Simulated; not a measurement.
# Collinear magnetic orders of CrSe2, part 2 of 2

Aim: find out whether CrSe2 carries moments, and which collinear order costs least.

Plane-wave spin-polarised DFT; first run at PBE with U = 3.5 eV on Cr d; each input names its own settings.

So far, largest site moment (μB): step 2 (start 1: ferro +) 2.97; step 3 (start 2: antiferro q=(0,0,1/2) +−) 3.00.

### 4. Run 3 (antiferro q=(0,1/2,0) +−)

Level of this step: PBE with U = 3.5 eV on Cr d; plane-wave spin-polarised DFT, collinear, PAW, self-consistent single point; PAW set soft_1.

A self-consistent run from these starting moments shows which magnetic state they lead to.

To compare like with like, the orbital state of the lowest run so far is carried over.

The cell is doubled to 6 atoms to hold this order.

This run holds the same structure in another cell (b 3.528 → 7.056 Å, c 11.546 → 5.773 Å).

Contents of input.yaml:

```yaml
crystal:
  lattice:
    - [3.5280658036, 0.0, 0.0]
    - [-3.5280658036, 6.1107892242, 0.0]
    - [0.0, 0.0, 5.7730268628]
  atoms:
    - { symbol: Cr, position: [0.0, 0.0, 0.0], spin: 3.0 }
    - { symbol: Cr, position: [0.0, 0.5, 0.0], spin: -3.0 }
    - { symbol: Se, position: [0.66666667, 0.166666665, 0.75285101] }
    - { symbol: Se, position: [0.66666667, 0.666666665, 0.75285101] }
    - { symbol: Se, position: [0.33333333, 0.333333335, 0.24714899] }
    - { symbol: Se, position: [0.33333333, 0.833333335, 0.24714899] }
magnetization:
  spin_polarized: true
kpoints:
  mp_grid: { grid: [8, 4, 4] }
hamiltonian:
  xc: pbe
  hubbard:
    occupation_matrices:
      a0_more:
        matrix:
          - [0.9695, 0.0, 0.0, 0.0, 0.0]
          - [0.0, 0.7216, 0.0, 0.0, -0.1637]
          - [0.0, 0.0, 0.7216, -0.1637, 0.0]
          - [0.0, 0.0, -0.1637, 0.8549, 0.0]
          - [0.0, -0.1637, 0.0, 0.0, 0.8549]
      a0_less:
        matrix:
          - [0.0641, 0.0, 0.0, 0.0, 0.0]
          - [0.0, 0.2091, 0.0, 0.0, 0.0984]
          - [0.0, 0.0, 0.2091, 0.0984, 0.0]
          - [0.0, 0.0, 0.0984, 0.1373, 0.0]
          - [0.0, 0.0984, 0.0, 0.0, 0.1373]
    sites:
      - { site: 0, l: d, u_eff: 3.5, starting_ns: [{ spin: up, occupation_matrix: a0_more }, { spin: down, occupation_matrix: a0_less }] }
      - { site: 1, l: d, u_eff: 3.5, starting_ns: [{ spin: up, occupation_matrix: a0_less }, { spin: down, occupation_matrix: a0_more }] }
    projectors: ortho-atomic
  pseudopotentials: { kind: paw, paw: { folder: soft_1 } }
scf:
  occupations: { method: fermi_dirac, width: 0.05 }
  lower_state_search: "off"
checkpoint:
  write: ground.run
  compress: false
  write_wavefunctions: false
  write_every: 100000
```

Command:

```console
$ dft run input.yaml --threads 4 --pin off --max-ram 8192MiB --backend cpu --events-out ev --progress --plain --runs-dir out
```

Numbers of over 12 decimals in the logs are rounded to 6 here.

The program printed:

```text
[...]
Crystal: 6 atoms, lattice volume = 124.462 Å³
Basis set: ecut = 420 eV, 2457 PW (Γ)
Bands: 59, of which v1, the nominal top of the filled ones, is band 46 counted from 1 (45 counted from 0)
Symmetry: 4 space group operations
[...]
k-points: 46 of 128
[...]
Starting moments: Σ|m| = 6 μB on 2 of 6 sites
[...]
Free energy (F): -28629.635260 eV
[...]
Internal energy: -28629.604981 eV  (E = F + TS)
E sigma→0 (E₀):  -28629.620121 eV
Entropy (-TS):   -0.030279 eV (-5.047 meV/atom)
Fermi energy:    9.095080 eV
[...]
--- Specified on-site occupations, and those of the state reported ---
  electrons in the specified blocks: 9.7588 specified, 9.7557 found
[...]
Occupation matrices written to <dir>
[key lines of the parts left out:]
SCF converged after 21 iterations
Magnetization: 0.0000 μB (46.0000 up, 46.0000 down)
```

Elapsed: 3.5 s, on 4 threads of AMD EPYC 9R45, shared host; peak memory 0.89 GiB; 13 s of CPU time.

Site moment by atom:

| atom | site moment (μB) |
| --- | --- |
| Cr1 | 2.90 |
| Cr2 | -2.90 |
| Se3 | -0.06 |
| Se4 | 0.06 |
| Se5 | 0.06 |
| Se6 | -0.06 |

The run ends antiferromagnetic, with moments up to 2.90 μB, 30.2 meV an atom above the first run in free energy.

### 5. Start 4: ferro +

An open shell under U can end in several orbital states, so this order is run again from the occupation matrices of the lowest run so far.

Contents of input.yaml:

```yaml
crystal:
  lattice:
    - [3.5280658036, 0.0, 0.0]
    - [-1.7640329018, 3.0553946121, 0.0]
    - [0.0, 0.0, 5.7730268628]
  atoms:
    - { symbol: Cr, position: [0.0, 0.0, 0.0], spin: 3.0 }
    - { symbol: Se, position: [0.66666667, 0.33333333, 0.75285101] }
    - { symbol: Se, position: [0.33333333, 0.66666667, 0.24714899] }
magnetization:
  spin_polarized: true
kpoints:
  mp_grid: { grid: [8, 8, 4] }
hamiltonian:
  xc: pbe
  hubbard:
    occupation_matrices:
      a0_more:
        matrix:
          - [0.9695, 0.0, 0.0, 0.0, 0.0]
          - [0.0, 0.7216, 0.0, 0.0, -0.1637]
          - [0.0, 0.0, 0.7216, -0.1637, 0.0]
          - [0.0, 0.0, -0.1637, 0.8549, 0.0]
          - [0.0, -0.1637, 0.0, 0.0, 0.8549]
      a0_less:
        matrix:
          - [0.0641, 0.0, 0.0, 0.0, 0.0]
          - [0.0, 0.2091, 0.0, 0.0, 0.0984]
          - [0.0, 0.0, 0.2091, 0.0984, 0.0]
          - [0.0, 0.0, 0.0984, 0.1373, 0.0]
          - [0.0, 0.0984, 0.0, 0.0, 0.1373]
    sites:
      - { site: 0, l: d, u_eff: 3.5, starting_ns: [{ spin: up, occupation_matrix: a0_more }, { spin: down, occupation_matrix: a0_less }] }
    projectors: ortho-atomic
  pseudopotentials: { kind: paw, paw: { folder: soft_1 } }
scf:
  occupations: { method: fermi_dirac, width: 0.05 }
  lower_state_search: "off"
checkpoint:
  write: ground.run
  compress: false
  write_wavefunctions: false
  write_every: 100000
```

The program printed:

```text
[...]
Crystal: 3 atoms, lattice volume = 62.231 Å³
Basis set: ecut = 420 eV, 1213 PW (Γ)
Bands: 30, of which v1, the nominal top of the filled ones, is band 23 counted from 1 (22 counted from 0)
Symmetry: 12 space group operations
[...]
k-points: 35 of 256
[...]
Starting moments: Σ|m| = 3 μB on 1 of 3 sites
[...]
Free energy (F): -14314.908249 eV
[...]
Internal energy: -14314.899388 eV  (E = F + TS)
E sigma→0 (E₀):  -14314.903819 eV
Entropy (-TS):   -0.008861 eV (-2.954 meV/atom)
Fermi energy:    9.024745 eV
[...]
--- Specified on-site occupations, and those of the state reported ---
  electrons in the specified blocks: 4.8794 specified, 4.8834 found
[...]
Occupation matrices written to <dir>
[key lines of the parts left out:]
SCF converged after 14 iterations
Magnetization: 2.5623 μB (24.2811 up, 21.7189 down)
```

It took 0.91 s on 4 threads; peak memory 0.47 GiB.

The run ends ferromagnetic, with moments up to 2.97 μB.

It ends on the same state as the earlier run of this order.

### 6. Energies of the orders

Lowest of the starts tried; no proof of the ground state. Ranking, by row:

| typed order | final state | order kept | energy over the lowest (meV an atom) | energy (meV a magnetic atom) | largest moment (μB) | net moment (μB a cell) | atoms |
| --- | --- | --- | --- | --- | --- | --- | --- |
| antiferro q=(0,0,1/2) +- | antiferromagnetic | yes | 0 | 0 | 3.004 | 0 | 6 |
| ferro + | ferromagnetic | yes | 0.101 | 0.302 | 2.965 | 2.562 | 3 |
| antiferro q=(0,1/2,0) +- | antiferromagnetic | yes | 30.31 | 90.92 | 2.895 | 0 | 6 |

### 7. Against a Heisenberg model

Couplings from a run on the lowest state (constrained moments), the nearest shells, then any above a tenth of the largest J:

| pair | distance (Å) | mean J (meV) | range within the shell (meV) |
| --- | --- | --- | --- |
| Cr–Cr | 3.53 | 9.18 | 0 |
| Cr–Cr | 5.77 | 2.36 | 0 |
| Cr–Cr | 6.11 | 2.15 | 0 |
| Cr–Cr | 6.77 | 0.597 | 0 |
| Cr–Cr | 7.06 | 0.513 | 0 |
| Cr–Cr | 8.41 | -0.455 | 0.45 |
| Cr–Cr | 9.12 | -0.0356 | 0 |
| Cr–Cr | 9.33 | -0.304 | 0 |

With E = −Σ J e·e over ordered pairs, summed pair by pair out to 10.98 Å, the orders cost (meV a magnetic atom):

| typed order | self-consistent | from the couplings |
| --- | --- | --- |
| antiferro q=(0,0,1/2) +- | 0.0 | 0.0 |
| ferro + | 0.3 | -10.5 |
| antiferro q=(0,1/2,0) +- | 90.9 | 77.2 |

### 8. What came out

| Property | Result |
| --- | --- |
| lowest state found | antiferromagnetic (typed antiferro q=(0,0,1/2) +−) |
| largest site moment in that state | 3.00 μB |
| net moment a cell in that state | 0 μB |
| next state | ferromagnetic, 0.302 meV a magnetic atom higher |

**Reading.** Of the runs that finished, the antiferromagnetic state from the start «antiferro q=(0,0,1/2) +−» lies lowest, with moments up to 3.00 μB, 0.30 meV a magnetic atom below the next, a ferromagnetic state. The two lowest states lie so close that the mesh, the functional or spin–orbit coupling could swap them. The moments on Cr change by no more than 4 % between the orders, so they keep their size. A coupling run on the lowest state with moments reads a negative rotation (-8.4 meV a cell at q = (0.00, 0.00, 0.00) of its cell, a point of a coarse mesh), so another order, collinear or not, may lie lower; for orders in the ranking the self-consistent energies outweigh this reading. The couplings rank the orders otherwise than the self-consistent runs; why was not tested. These are free energies at a smearing of 0.05 eV; extrapolated to zero width the step to the next state is 0.193 meV a magnetic atom.

What this leaves open: Only free energies at a smearing of 0.05 eV are compared; with states at the Fermi level the differences shift at zero width. Only 3 distinct collinear end states were compared; further patterns, canted and longer-period orders are not in the ranking. The cell is a computed entry of a database, at its computed volume; whether it is the phase that this substance takes at low temperature was not checked, so the results belong to this structure alone. The program's own search for lower states was off in the run that this rests on. This state has no gap, for one spin at least. Whether the real crystal is a metal was not checked: correlation or a distortion that this level or cell lacks can open a gap in such compounds, and a U can create order in a metal.

[Logs and program files are shortened in this print: banners, set-up blocks, solver, clock and traceback lines can be left out without a mark of their own.]

[Logs are printed without paths, hosts, clocks, repeated set-up lines and the standing remarks that a program may print on its own settings, such as how far it seeks lower states.]

[Hosts, paths, dates, database ids (printed as entryN), source tags and the programs' standing remarks are cut or masked in the printed files.]

[Where a cell is said to come from a database of computed structures, the database is the Materials Project.]
